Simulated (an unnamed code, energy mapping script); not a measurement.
# EuZn2As2: J from the energies of magnetic orders

Wanted: the magnetic order of EuZn2As2, its couplings and an estimate of its ordering temperature, by PBE+U (6 eV).

Main program and level: unnamed code; PBE with U = 6 eV on Eu f, ortho-atomic projectors; plane waves, U on orthogonalised atomic orbitals unless named otherwise, collinear spin, no spin–orbit coupling.

**1. The structure**

It takes space group P-3m1 (No. 164, trigonal). The conventional cell has a = 4.207 Å, b = 4.207 Å, c = 7.088 Å, α = 90.00°, β = 90.00°, γ = 120.00°. Nearest to Eu lie 6 As at 3.08 Å. Nearest to Zn lie 4 As at 2.53 to 2.59 Å. Nearest to As lie 4 Zn at 2.53 to 2.59 Å and 3 Eu at 3.08 Å. Farther neighbours are not listed.

The cell comes from a database of computed structures, and need not be the one that the compound takes in experiment.

A Hubbard U penalises fractional filling of the shell. It raises the cost of virtual hops to the neighbours, so couplings that rest on such hops usually weaken.

**2. A first run with parallel moments**

One run in the crystal's own cell, under PBE with U = 5.4 eV on Eu f, ortho-atomic projectors, shows which elements keep a moment. Transition or f elements with 0.3 μB or more enter the spin model; moments induced on other atoms do not.

File input.yaml:

```yaml
crystal:
  lattice:
    - [4.207007071, 0.0, 0.0]
    - [-2.103503536, 3.643374997, 0.0]
    - [0.0, 0.0, 7.087597453]
  atoms:
    - { symbol: Eu, position: [0.0, 0.0, 0.0], spin: 7.0 }
    - { symbol: Zn, position: [0.666666667, 0.333333333, 0.36750673] }
    - { symbol: Zn, position: [0.333333333, 0.666666667, 0.63249327] }
    - { symbol: As, position: [0.666666667, 0.333333333, 0.73305313] }
    - { symbol: As, position: [0.333333333, 0.666666667, 0.26694687] }
magnetization:
  spin_polarized: true
kpoints:
  mp_grid: { grid: [8, 8, 5] }
hamiltonian:
  xc: pbe
  hubbard:
    sites: [{ species: Eu, l: f, u_eff: 5.4 }]
    projectors: ortho-atomic
scf:
  occupations: { method: fermi_dirac, width: 0.1 }
output:
  eigenvalues: true
```

Run with:

```sh
$ dft run input.yaml --threads 4 --pin off --max-ram 8192MiB --backend cpu --events-out ev --progress --plain --runs-dir out
```

Numbers of over 12 decimals in the logs are rounded to 6 here.

Output:

```text
Engine: dft, aarch64-unknown-linux-gnu
Pseudopotentials: kind: paw
Pseudopotential: Eu, paw, valence charge 17, recommended cutoff 420 eV (normal), Eu.paw
Pseudopotential: Zn, paw, valence charge 12, recommended cutoff 420 eV (normal), Zn.paw
Pseudopotential: As, paw, valence charge 15, recommended cutoff 420 eV (normal), As.paw
Functional definition: PBE
  parameter kappa = 0.804
  parameter beta = 0.066725
  exchange = pbe_x(kappa = kappa, mu = beta*pi^2/3)
  correlation = pbe_c(beta = beta)
Crystal: 5 atoms, lattice volume = 108.637 Å³
Basis set: ecut = 420 eV, 2081 PW (Γ)
Bands: 49, of which v1, the nominal top of the filled ones, is band 36 counted from 1 (35 counted from 0)
Symmetry: 12 space group operations
Space group: P-3m1 (ITA 164), of the structure as read, at distance tolerance 4.8e-5 Å
Magnetic group: BNS 164.85 (UNI 1315), of the structure as read, at distance tolerance 4.8e-5 Å
k-points: 40 of 320
Non-local potential: Eu, projectors of the file, l = 0: 3, l = 1: 2, l = 2: 2, l = 3: 3
Non-local potential: Zn, projectors of the file, l = 0: 2, l = 1: 2, l = 2: 3, l = 3: 1
Non-local potential: As, projectors of the file, l = 0: 2, l = 1: 2, l = 2: 3, l = 3: 1
PAW form: soft (Blöchl's): semilocal exchange-correlation on the pseudo side does not see the compensation charge
PAW one-centre angular grid: Eu, 590 points (default); XC on 64 Gauss nodes
PAW one-centre angular grid: Zn, 590 points (default); XC on 64 Gauss nodes
PAW one-centre angular grid: As, 590 points (default); XC on 64 Gauss nodes
Initial density: superposition of atomic densities (chi_scale 0.1, normalization cell, long waves kept (reshape's long-wave potential 0.12 eV rms))
Initial wavefunctions: pseudopotential atomic-orbital guess
Functional: x = pbe(κ = 0.804, μ = 0.219515), c = pbe(β = 0.066725)
SCF iter   1: F=—  HF=-25118.593119 eV  |F-HF|=—  |Δ(HF+E_count)|=         —  Δρ=4.23e-2 (↑4.23e-2 ↓2.58e-2)  dr2=2.90e0  dr2_m=5.53e-1  M=6.986 μB ∫|m|=7.123 μB  β_m=0.30  ethr=3.10e-3  ⟨swp⟩=6.1  Hψ=16095  notcnv=0  defer=18
preconditioner: auto → Kerker (q_TF=auto, 2.542 Å⁻¹)  [metal: Δε(μ)=0.024 eV  Ē_g=11.914 eV  σ=0.100 eV  W_gap=0.06  n_scr=34 (ndim 8)  ℏωp=24.9 eV  f_vac=0.011  D(μ)=0.41/eV (n_scr^D=0)]
spin=Collinear: Kerker preconditioning applied to the charge; magnetization (m = ρ↑ − ρ↓) channel mixes plain (no charge-response kernel on spin).
SCF iter   2: F=—  HF=-25118.850242 eV  |F-HF|=—  |Δ(HF+E_count)|=   2.57e-1  Δρ=2.70e-2 (↑2.70e-2 ↓1.82e-2)  dr2=1.44e0  dr2_m=2.35e-1  M=6.991 μB ∫|m|=7.146 μB  β_m=0.49  ethr=3.10e-3  ⟨swp⟩=3.1  Hψ=6613  notcnv=0
[...]
SCF iter   5: F=—  HF=-25119.933010 eV  |F-HF|=—  |Δ(HF+E_count)|=   2.33e-5  Δρ=2.81e-5 (↑2.81e-5 ↓2.13e-5)  dr2=5.24e-6  dr2_m=5.42e-8  M=6.993 μB ∫|m|=7.184 μB  β_m=0.83  ethr=1.64e-7  ⟨swp⟩=1.9  Hψ=4460  notcnv=0
SCF iter   6: F=—  HF=-25119.933010 eV  |F-HF|=—  |Δ(HF+E_count)|=   4.29e-7  Δρ=2.87e-5 (↑2.87e-5 ↓2.81e-5)  dr2=2.96e-6  dr2_m=5.95e-10  M=6.993 μB ∫|m|=7.184 μB  β_m=0.65  ethr=7.38e-9  ⟨swp⟩=2.0  Hψ=5873  notcnv=0
SCF iter   7: F=—  HF=-25119.933009 eV  |F-HF|=—  |Δ(HF+E_count)|=   1.57e-6  Δρ=8.12e-6 (↑8.12e-6 ↓6.35e-6)  dr2=3.40e-7  dr2_m=1.54e-8  M=6.993 μB ∫|m|=7.184 μB  β_m=0.77  ethr=4.17e-9  ⟨swp⟩=2.0  Hψ=5405  notcnv=0
SCF iter   8: F=—  HF=-25119.933009 eV  |F-HF|=—  |Δ(HF+E_count)|=   3.45e-8  Δρ=4.97e-6 (↑4.97e-6 ↓3.27e-6)  dr2=1.42e-7  dr2_m=4.15e-9  M=6.993 μB ∫|m|=7.184 μB  β_m=0.89  ethr=4.79e-10  ⟨swp⟩=2.0  Hψ=5257  notcnv=0
SCF iter   9: F=-25119.933009 eV  HF=-25119.933009 eV  |F-HF|=1.35e-8  |Δ(HF+E_count)|=   4.82e-8  Δρ=1.91e-6 (↑1.91e-6 ↓1.16e-6)  dr2=1.11e-8  dr2_m=7.16e-10  M=6.993 μB ∫|m|=7.184 μB  ethr=1.41e-10  ⟨swp⟩=4.5  Hψ=11067  notcnv=0
SCF 1 converged in 9 iterations: F = -25119.933009 eV  dr2 = 1.11e-8
[...]
SCF converged after 18 iterations (9 of them in the search for the orbital order of the open f shells)
Magnetization: 6.9927 μB (38.9964 up, 32.0036 down)
Absolute magnetization: 7.1827 μB (∫|ρ↑−ρ↓|, with the PAW one-centre terms)
Spin contamination: 0.0242 ħ² per cell (⟨S²⟩ above its minimum at these occupations)
Per-site moments (μB) at R_I (Å): [(6.890471, 1.270028), (-0.00566329, 1.044172), (-0.00566329, 1.044172), (-0.026511, 1.044172), (-0.026511, 1.044172)]
Free energy (F): -25119.933009 eV
Harris-Foulkes:  -25119.933009 eV  (|F-HF|=1.35e-8)
Internal energy: -25119.926796 eV  (E = F + TS)
E sigma→0 (E₀):  -25119.929902 eV
Entropy (-TS):   -0.006213 eV (-1.243 meV/atom)
Fermi energy:    10.668124 eV
--- Per-component energies (eV) ---
  E_band       = -376.888959
  E_kinetic    = 821.598488
  E_local      = -8779.764919  (includes V_loc(G=0)·N_el)
  E_nonlocal   = 364.996370
  E_hartree    = 4128.215272
  E_xc         = -611.356805
  E_vxc        = -467.227228  (∫ρ·V_xc dr)
  E_hubbard    = 0.176542  (on-site DFT+U / exact-exchange correction)
  E_vhub       = -18.435697  (the Hubbard potential's part of the band-sum identity)
  E_paw        = -13716.444006  (= ΣΔE_a)
  E_vpaw       = -554.485576  (= ΣTr[D̂ρ^β])
  E_aug_tail   = -0.000645  (compensation charges beyond the density's cutoff)
  E_ewald      = -7327.347093
  E_smearing   = -0.006213  (= −TS)
  E_closure    = -0.000000  (closes the sum)
  Σ components = -25119.933009   (vs F -25119.933009, Δ=0.00e0)
--- Band table (eV; the first three rows and the last of 80) ---
  k-point 0 ↑: bands = [... 32 lower, 8.9338, 9.0108, 9.0108, 9.0870, 10.6167, 10.7503, 10.7503, 11.0346, ... 9 higher]
  k-point 1 ↑: bands = [... 32 lower, 9.0109, 9.0771, 9.0771, 9.0870, 9.7727, 10.4999, 10.4999, 10.8195, ... 9 higher]
  k-point 2 ↑: bands = [... 32 lower, 9.0135, 9.0870, 9.1674, 9.3645, 9.3645, 10.0636, 10.0636, 10.7244, ... 9 higher]
  k-point 39 ↓: bands = [... 32 lower, 12.4558, 12.9135, 14.2462, 14.7087, 15.1599, 15.6369, 16.2616, 16.7720, ... 9 higher]
Occupation matrices written to <dir>
```

It took 22 s on 4 threads of Arm Neoverse V1, shared host; peak memory 0.69 GiB.

Spin moment in the sphere by atom:

| atom | spin moment in the sphere (μB) |
| --- | --- |
| Eu1 | 6.89 |
| Zn2 | -0.01 |
| Zn3 | -0.01 |
| As4 | -0.03 |
| As5 | -0.03 |

The run ends ferromagnetic; Eu carries the moments.

**3. A run to fix the orbital filling**

A corrected shell can settle in several orbital fillings. One parallel run, with an occupation width a fifth wider than the orders use, therefore is to supply the occupation matrices. All orders start from them.

Edit input.yaml of step 2 so:

```diff
@@ -18,6 +18,6 @@
   hubbard:
-    sites: [{ species: Eu, l: f, u_eff: 5.4 }]
+    sites: [{ species: Eu, l: f, u_eff: 6.0 }]
     projectors: ortho-atomic
 scf:
-  occupations: { method: fermi_dirac, width: 0.1 }
+  occupations: { method: fermi_dirac, width: 0.12 }
 output:
```

Output:

```text
[...]
Crystal: 5 atoms, lattice volume = 108.637 Å³
Basis set: ecut = 420 eV, 2081 PW (Γ)
Bands: 49, of which v1, the nominal top of the filled ones, is band 36 counted from 1 (35 counted from 0)
Symmetry: 12 space group operations
[...]
k-points: 40 of 320
[...]
SCF iter   1: F=—  HF=-25118.514053 eV  |F-HF|=—  |Δ(HF+E_count)|=         —  Δρ=4.41e-2 (↑4.41e-2 ↓2.58e-2)  dr2=3.11e0  dr2_m=5.82e-1  M=6.987 μB ∫|m|=7.135 μB  β_m=0.30  ethr=3.10e-3  ⟨swp⟩=6.0  Hψ=16015  notcnv=0  defer=33
[...]
SCF iter   7: F=-25119.915594 eV  HF=-25119.915594 eV  |F-HF|=6.26e-8  |Δ(HF+E_count)|=   2.68e-9  Δρ=3.46e-6 (↑3.46e-6 ↓3.17e-6)  dr2=3.91e-8  dr2_m=6.81e-10  M=6.994 μB ∫|m|=7.187 μB  ethr=1.41e-10  ⟨swp⟩=4.4  Hψ=11257  notcnv=0
SCF 1 converged in 7 iterations: F = -25119.915594 eV  dr2 = 3.91e-8
[...]
SCF converged after 17 iterations (10 of them in the search for the orbital order of the open f shells)
Magnetization: 6.9938 μB (38.9969 up, 32.0031 down)
Absolute magnetization: 7.1862 μB (∫|ρ↑−ρ↓|, with the PAW one-centre terms)
[...]
Per-site moments (μB) at R_I (Å): [(6.895950, 1.270028), (-0.00589856, 1.044172), (-0.00589856, 1.044172), (-0.026625, 1.044172), (-0.026625, 1.044172)]
Free energy (F): -25119.915594 eV
[...]
Internal energy: -25119.905642 eV  (E = F + TS)
E sigma→0 (E₀):  -25119.910618 eV
Entropy (-TS):   -0.009953 eV (-1.991 meV/atom)
Fermi energy:    10.655151 eV
[...]
--- Band table (eV; the first three rows and the last of 80) ---
  k-point 0 ↑: bands = [... 32 lower, 8.7637, 8.8392, 8.9078, 8.9078, 10.6082, 10.7215, 10.7215, 11.0067, ... 9 higher]
  k-point 1 ↑: bands = [... 32 lower, 8.7644, 8.8392, 9.0520, 9.0520, 9.7191, 10.4677, 10.4677, 10.8109, ... 9 higher]
  k-point 2 ↑: bands = [... 32 lower, 8.7661, 8.8392, 8.9626, 9.3539, 9.3539, 10.0145, 10.0145, 10.7233, ... 9 higher]
  k-point 39 ↓: bands = [... 32 lower, 12.4586, 12.9162, 14.2514, 14.7156, 15.1677, 15.6462, 16.2712, 16.7848, ... 9 higher]
Occupation matrices written to <dir>
```

Elapsed: 22 s, on 4 threads; peak memory 0.69 GiB.

This step gave:

```yaml
final_state: ferromagnetic
electrons_in_the_corrected_shells: 6.962 e
largest_moment: 6.896 μB
```

**4. Parallel start in cell A (10 atoms)**

Each cell gets its own parallel run on the same mesh, so that most of the mesh error cancels in the differences.

File input.yaml:

```yaml
crystal:
  lattice:
    - [-4.207007071, 0.0, 0.0]
    - [0.0, 0.0, -7.087597453]
    - [1.0e-09, -7.286749994, 0.0]
  atoms:
    - { symbol: Eu, position: [0.5, 0.0, 0.5], spin: 7.0 }
    - { symbol: Eu, position: [0.0, 0.0, 0.0], spin: 7.0 }
    - { symbol: Zn, position: [0.0, 0.63249327, 0.333333334] }
    - { symbol: Zn, position: [0.499999999, 0.63249327, 0.833333334] }
    - { symbol: Zn, position: [0.500000001, 0.36750673, 0.166666666] }
    - { symbol: Zn, position: [0.0, 0.36750673, 0.666666666] }
    - { symbol: As, position: [0.0, 0.26694687, 0.333333334] }
    - { symbol: As, position: [0.499999999, 0.26694687, 0.833333334] }
    - { symbol: As, position: [0.500000001, 0.73305313, 0.166666666] }
    - { symbol: As, position: [0.0, 0.73305313, 0.666666666] }
magnetization:
  spin_polarized: true
kpoints:
  mp_grid: { grid: [7, 5, 4] }
hamiltonian:
  xc: pbe
  hubbard:
    sites:
      - { species: Eu, l: f, u_eff: 6.0 }
      - { site: 0, l: f, u_eff: 6.0, starting_ns: [{ spin: up, occupation_matrix: eu1_major }, { spin: down, occupation_matrix: eu1_minor }] }
      - { site: 1, l: f, u_eff: 6.0, starting_ns: [{ spin: up, occupation_matrix: eu1_major }, { spin: down, occupation_matrix: eu1_minor }] }
    projectors: ortho-atomic
    occupation_matrices:
      eu1_major:
        matrix:
          - [0.995, 0.0, 0.0, 0.0, 0.0, 0.0, 0.001]
          - [0.0, 0.992, 0.0, 0.0, -0.002, 0.0, 0.0]
          - [0.0, 0.0, 0.992, -0.002, 0.0, 0.0, 0.0]
          - [0.0, 0.0, -0.002, 0.992, 0.0, 0.0, 0.0]
          - [0.0, -0.002, 0.0, 0.0, 0.992, 0.0, 0.0]
          - [0.0, 0.0, 0.0, 0.0, 0.0, 0.995, 0.0]
          - [0.001, 0.0, 0.0, 0.0, 0.0, 0.0, 0.992]
      eu1_minor:
        matrix:
          - [0.002, 0.0, 0.0, 0.0, 0.0, 0.0, -0.001]
          - [0.0, 0.001, 0.0, 0.0, 0.0, 0.0, 0.0]
          - [0.0, 0.0, 0.001, 0.0, 0.0, 0.0, 0.0]
          - [0.0, 0.0, 0.0, 0.003, 0.0, 0.0, 0.0]
          - [0.0, 0.0, 0.0, 0.0, 0.003, 0.0, 0.0]
          - [0.0, 0.0, 0.0, 0.0, 0.0, 0.001, 0.0]
          - [-0.001, 0.0, 0.0, 0.0, 0.0, 0.0, 0.002]
scf:
  occupations: { method: fermi_dirac, width: 0.1 }
output:
  eigenvalues: true
  write_density: true
  write_potential: true
  elf: true
  volumetric_format: npy
```

Output:

```text
[...]
Crystal: 10 atoms, lattice volume = 217.273 Å³
Basis set: ecut = 420 eV, 4205 PW (Γ)
Bands: 94, of which v1, the nominal top of the filled ones, is band 71 counted from 1 (70 counted from 0)
Symmetry: 8 space group operations
[...]
k-points: 44 of 140
[...]
Starting moments: Σ|m| = 14 μB on 2 of 10 sites
[...]
SCF iter   1: F=—  HF=-50238.787309 eV  |F-HF|=—  |Δ(HF+E_count)|=         —  Δρ=1.99e-1 (↑1.99e-1 ↓1.50e-1)  dr2=1.69e1  dr2_m=5.96e1  M=14.041 μB ∫|m|=15.254 μB  β_m=1.00  ethr=3.10e-3  ⟨swp⟩=6.0  Hψ=32441  notcnv=0  defer=5
[...]
SCF iter   2: F=—  HF=-50225.578991 eV  |F-HF|=—  |Δ(HF+E_count)|=    1.32e1  Δρ=3.96e-2 (↑3.96e-2 ↓1.89e-2)  dr2=7.14e0  dr2_m=1.21e0  M=14.002 μB ∫|m|=14.728 μB  β_m=1.00  ethr=3.10e-3  ⟨swp⟩=3.0  Hψ=21054  notcnv=0  defer=783
[...]
spin=Collinear: Resta preconditioning applied to the charge; magnetization (m = ρ↑ − ρ↓) channel mixes plain (no charge-response kernel on spin).
SCF iter   3: F=—  HF=-50229.507417 eV  |F-HF|=—  |Δ(HF+E_count)|=    3.93e0  Δρ=8.80e-3 (↑8.80e-3 ↓7.10e-3)  dr2=1.43e0  dr2_m=8.45e-3  M=13.996 μB ∫|m|=14.496 μB  β_m=1.00  ethr=3.10e-3  ⟨swp⟩=3.7  Hψ=15292  notcnv=0  defer=758
[...]
SCF iter  12: F=—  HF=-50239.814916 eV  |F-HF|=—  |Δ(HF+E_count)|=   1.61e-2  Δρ=9.84e-5 (↑9.84e-5 ↓7.98e-5)  dr2=4.79e-5  dr2_m=3.95e-6  M=13.984 μB ∫|m|=14.377 μB  β_m=0.30  ethr=6.34e-8  ⟨swp⟩=3.0  Hψ=15946  notcnv=0  defer=761
[...]
spin-set hold released at iteration 12 (settled: charge residual and site-moment steps within their bounds): the magnetisation degrees of freedom join the quasi-Newton model from the next iteration; the mixer history was flushed
SCF iter  13: F=—  HF=-50239.821990 eV  |F-HF|=—  |Δ(HF+E_count)|=   7.07e-3  Δρ=1.08e-4 (↑6.10e-5 ↓1.08e-4)  dr2=1.08e-5  dr2_m=1.28e-5  M=13.984 μB ∫|m|=14.376 μB  β_m=0.63  ethr=3.37e-8  ⟨swp⟩=2.0  Hψ=13756  notcnv=0  defer=761
[...]
SCF iter  17: F=-50239.829194 eV  HF=-50239.829194 eV  |F-HF|=9.28e-9  |Δ(HF+E_count)|=   1.60e-7  Δρ=3.28e-6 (↑3.11e-6 ↓3.28e-6)  dr2=4.15e-8  dr2_m=1.05e-8  M=13.984 μB ∫|m|=14.374 μB  ethr=7.04e-11  ⟨swp⟩=13.8  Hψ=39255  notcnv=0
SCF 1 converged in 17 iterations: F = -50239.829194 eV  dr2 = 4.15e-8
[...]
SCF converged after 17 iterations
Magnetization: 13.9843 μB (77.9922 up, 64.0078 down)
Absolute magnetization: 14.3719 μB (∫|ρ↑−ρ↓|, with the PAW one-centre terms)
[...]
Per-site moments (μB) at R_I (Å): [(6.895853, 1.270028), (6.895853, 1.270028), (-0.00599402, 1.044172), (-0.00599402, 1.044172), (-0.00599402, 1.044172), (-0.00599402, 1.044172), (-0.026728, 1.044172), (-0.026728, 1.044172), (-0.026728, 1.044172), (-0.026728, 1.044172)]
Free energy (F): -50239.829194 eV
[...]
Internal energy: -50239.817289 eV  (E = F + TS)
E sigma→0 (E₀):  -50239.823241 eV
Entropy (-TS):   -0.011906 eV (-1.191 meV/atom)
Fermi energy:    10.666129 eV
[...]
--- Specified on-site occupations, and those of the state reported ---
  electrons in the specified blocks: 13.9260 specified, 13.9252 found
  site 1 (l=f) ↓: largest change of an orbital's occupation 0.0008; electrons 0.0130 specified, 0.0117 found; spectral distance 0.0011
[...]
site 0 (l=f) ↑: largest change of an orbital's occupation 0.0006; electrons 6.9500 specified, 6.9509 found; spectral distance 0.0009
[...]
--- Band table (eV; the first three rows and the last of 88) ---
  k-point 0 ↑: bands = [... 67 lower, 8.7810, 8.7859, 8.7948, 8.8400, 8.8755, 8.9081, 8.9082, 9.0636, ... 19 higher]
  k-point 1 ↑: bands = [... 67 lower, 8.7677, 8.7854, 8.7910, 8.8140, 8.9613, 8.9906, 9.0366, 9.1632, ... 19 higher]
  k-point 2 ↑: bands = [... 67 lower, 8.7604, 8.7722, 8.7722, 8.9154, 8.9154, 9.0099, 9.0099, 9.6113, ... 19 higher]
  k-point 43 ↓: bands = [... 67 lower, 12.7648, 13.0782, 13.2033, 13.5625, 13.8660, 14.8370, 15.3855, 15.4465, ... 19 higher]
Occupation matrices written to <dir>
```

It took 62 s on 4 threads; peak memory 1.8 GiB.

Spin moment in the sphere by atom:

| atom | spin moment in the sphere (μB) |
| --- | --- |
| Eu1 | 6.90 |
| Eu2 | 6.90 |
| Zn3 | -0.01 |
| Zn4 | -0.01 |
| Zn5 | -0.01 |
| Zn6 | -0.01 |
| As7 | -0.03 |
| As8 | -0.03 |
| As9 | -0.03 |
| As10 | -0.03 |

The run ends ferromagnetic.

Spin density in the bc plane at fractional x = 0.000, with atoms of Eu and Zn and As within 0.2 Å of it.

Ten even steps from '_' (0 e/Å³) to '@' (15 e/Å³), each cell a mean:
```
**::__________________________________==
..______________________________________
________________________________________
________________________________________
________________________________________
________________________________________
________________________________________
________________________________________
________________________________________
________________________________________
________________________________________
________________________________________
________________________________________
________________________________________
________________________________________
________________________________________
________________________________________
________________________________________
--..__________________________________::
@@--________________________________..**
```
Columns run along b (7.1 Å), rows up along c (7.3 Å). Atoms in or near the plane, at fractional coordinates: Eu at (0.00, 0.00), Zn at (0.63, 0.33), Zn at (0.37, 0.67), As at (0.27, 0.33), As at (0.73, 0.67).

ELF in the bc plane at fractional x = 0.000, with atoms of Eu and Zn and As within 0.2 Å of it. It is the smooth field of the valence electrons, not physical close to the nuclei.

Values, 11 rows by 16 columns, each cell a mean:
```
0.55 0.72 0.41 0.07 0.06 0.07 0.05 0.03 0.02 0.04 0.08 0.10 0.07 0.21 0.65 0.66
0.42 0.28 0.09 0.11 0.18 0.18 0.15 0.12 0.13 0.25 0.41 0.50 0.47 0.30 0.23 0.38
0.08 0.05 0.12 0.21 0.19 0.13 0.12 0.17 0.26 0.55 0.59 0.51 0.56 0.67 0.58 0.28
0.18 0.08 0.16 0.21 0.15 0.01 0.00 0.10 0.28 0.62 0.50 0.21 0.24 0.61 0.75 0.59
0.12 0.11 0.24 0.30 0.22 0.13 0.11 0.16 0.28 0.57 0.63 0.53 0.56 0.69 0.69 0.42
0.13 0.36 0.61 0.67 0.63 0.55 0.44 0.30 0.22 0.27 0.36 0.47 0.58 0.56 0.37 0.15
0.32 0.67 0.72 0.54 0.36 0.49 0.63 0.44 0.17 0.09 0.05 0.12 0.22 0.23 0.13 0.09
0.37 0.70 0.71 0.43 0.23 0.37 0.62 0.45 0.16 0.04 0.01 0.08 0.20 0.19 0.10 0.09
0.13 0.30 0.56 0.65 0.60 0.59 0.55 0.34 0.17 0.17 0.17 0.19 0.21 0.14 0.06 0.07
0.61 0.46 0.21 0.25 0.38 0.34 0.22 0.11 0.08 0.11 0.14 0.16 0.11 0.09 0.32 0.57
0.34 0.73 0.49 0.08 0.05 0.05 0.03 0.02 0.01 0.02 0.04 0.04 0.04 0.26 0.71 0.53
```
Columns run along b (7.1 Å), rows up along c (7.3 Å). Atoms in or near the plane, at fractional coordinates: Eu at (0.00, 0.00), Zn at (0.63, 0.33), Zn at (0.37, 0.67), As at (0.27, 0.33), As at (0.73, 0.67).

(Continued in part 2 of 3.)

[Logs and program files are shortened in this print: banners, set-up blocks, solver, clock and traceback lines can be left out without a mark of their own.]

[Logs are printed without paths, hosts, clocks, repeated set-up lines and the standing remarks that a program may print on its own settings, such as how far it seeks lower states.]

[Hosts, paths, dates, database ids (printed as entryN), source tags and the programs' standing remarks are cut or masked in the printed files.]

[Where a cell is said to come from a database of computed structures, the database is the Materials Project.]
